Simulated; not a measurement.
System: BeVCl2O (model structure).

The cell holds 5 atoms: 1 V, 2 Cl, 1 O and 1 Be. Cell: a = 4.551 Å, b = 3.216 Å, c = 29.905 Å, α = 90.0°, β = 90.0°, γ = 90.0°. All Mg replaced by Be in a single layer of MgVCl2O. Vacuum lies along c.

```xyz
5
Lattice="4.5512 0.0000 0.0000 0.0000 3.2159 0.0000 0.0000 0.0000 29.9047" Properties=species:S:1:pos:R:3
V     2.3302    0.0000    9.8957
Cl    2.3026    1.6079   11.6686
Cl    2.0020    1.6079    7.9335
O    -0.0273    0.0000    9.4641
Be    0.2074    1.6079    9.1598
```

Level of theory: DFT, PBE+U, plane-wave PAW, default files, scalar-relativistic, independent-particle optical response without local fields. Run with response mesh 8×12×1, line width 0.1 eV, cutoff 420 eV, Gaussian occupations, smearing width 0.02 eV, geometry relaxed, collinear spin, starting moments 2 0 0 0 0 μB. The run is spin-polarised. Values taken over the cell's volume include its vacuum. The atoms keep their fractional positions in the strained cell; they aren't relaxed. Excitons and phonon-assisted transitions are missing, and so are local fields.

Question: What does the calculation give for the absorbance of the free sheet against photon energy?

Light drives vertical transitions, so the absorption sets in only above the least direct gap, 2.50 eV, apart from the broadening. Distinct peaks of the absorbance of the free sheet (E ∥ x) stand at 7.70 and 11.80 eV; the one at 7.7 eV is strongest. It passes 3 % of its top at 2.6 eV.

The absorbance of the free sheet has structure finer than the step of the table below, so its rows give means over 0.25 eV, whole bins alone (the curve runs from 0 to 12 eV). Peaks (eV: height): E ∥ x 7.700: 12.0, 11.800: 10.2; E ∥ y 3.550: 2.72, 5.700: 6.61, 6.650: 10.6, 9.100: 10.3, 11.100: 13.4.

Table of absorbance of the free sheet by photon energy; means over each step:

```
photon energy (eV)  E ∥ x (%)  E ∥ y (%)
              2.00          0          0
              2.25    0.00334          0
              2.50      0.229     1.2e-4
              2.75      0.422    0.00106
              3.00      0.397    0.00345
              3.25      0.384      0.106
              3.50      0.401       1.89
              3.75      0.443      0.982
              4.00      0.728      0.382
              4.25      0.451      0.528
              4.50      0.442       1.14
              4.75       1.12       1.83
              5.00       2.99       2.37
              5.25       2.45       3.97
              5.50       2.61       5.18
              5.75       4.96       5.82
              6.00       5.37       4.91
              6.25       4.74       5.83
              6.50       6.02       8.33
              6.75       7.27       9.52
              7.00       7.86       8.35
              7.25       8.32       8.44
              7.50       8.68       8.33
              7.75       10.8       7.89
              8.00       8.94       5.98
              8.25       7.29       8.10
              8.50       6.35       8.28
              8.75       6.82       8.70
              9.00       6.86       9.93
              9.25       7.40       9.66
              9.50       7.87       9.29
              9.75       8.74       8.40
             10.00       9.58       9.51
             10.25       9.42       10.8
             10.50       8.92       12.4
             10.75       8.86       13.3
             11.00       9.43       13.1
             11.25       9.09       13.0
             11.50       9.55       12.8
             11.75       9.92       13.0
```

Cost of the run (SCF and optical response, PBE+U, spin-polarised, BeVCl2O, 5 atoms, k-mesh 6×8×1, cutoff 420 eV, dense mesh 8×12×1): 5.9 min of wall time on 4 threads of AMD EPYC 7R43 (Zen 3), shared host.

[Logs are printed without paths, hosts, clocks, repeated set-up lines and the standing remarks that a program may print on its own settings, such as how far it seeks lower states.]

[Hosts, paths, dates, database ids (printed as entryN), source tags and the programs' standing remarks are cut or masked in the printed files.]
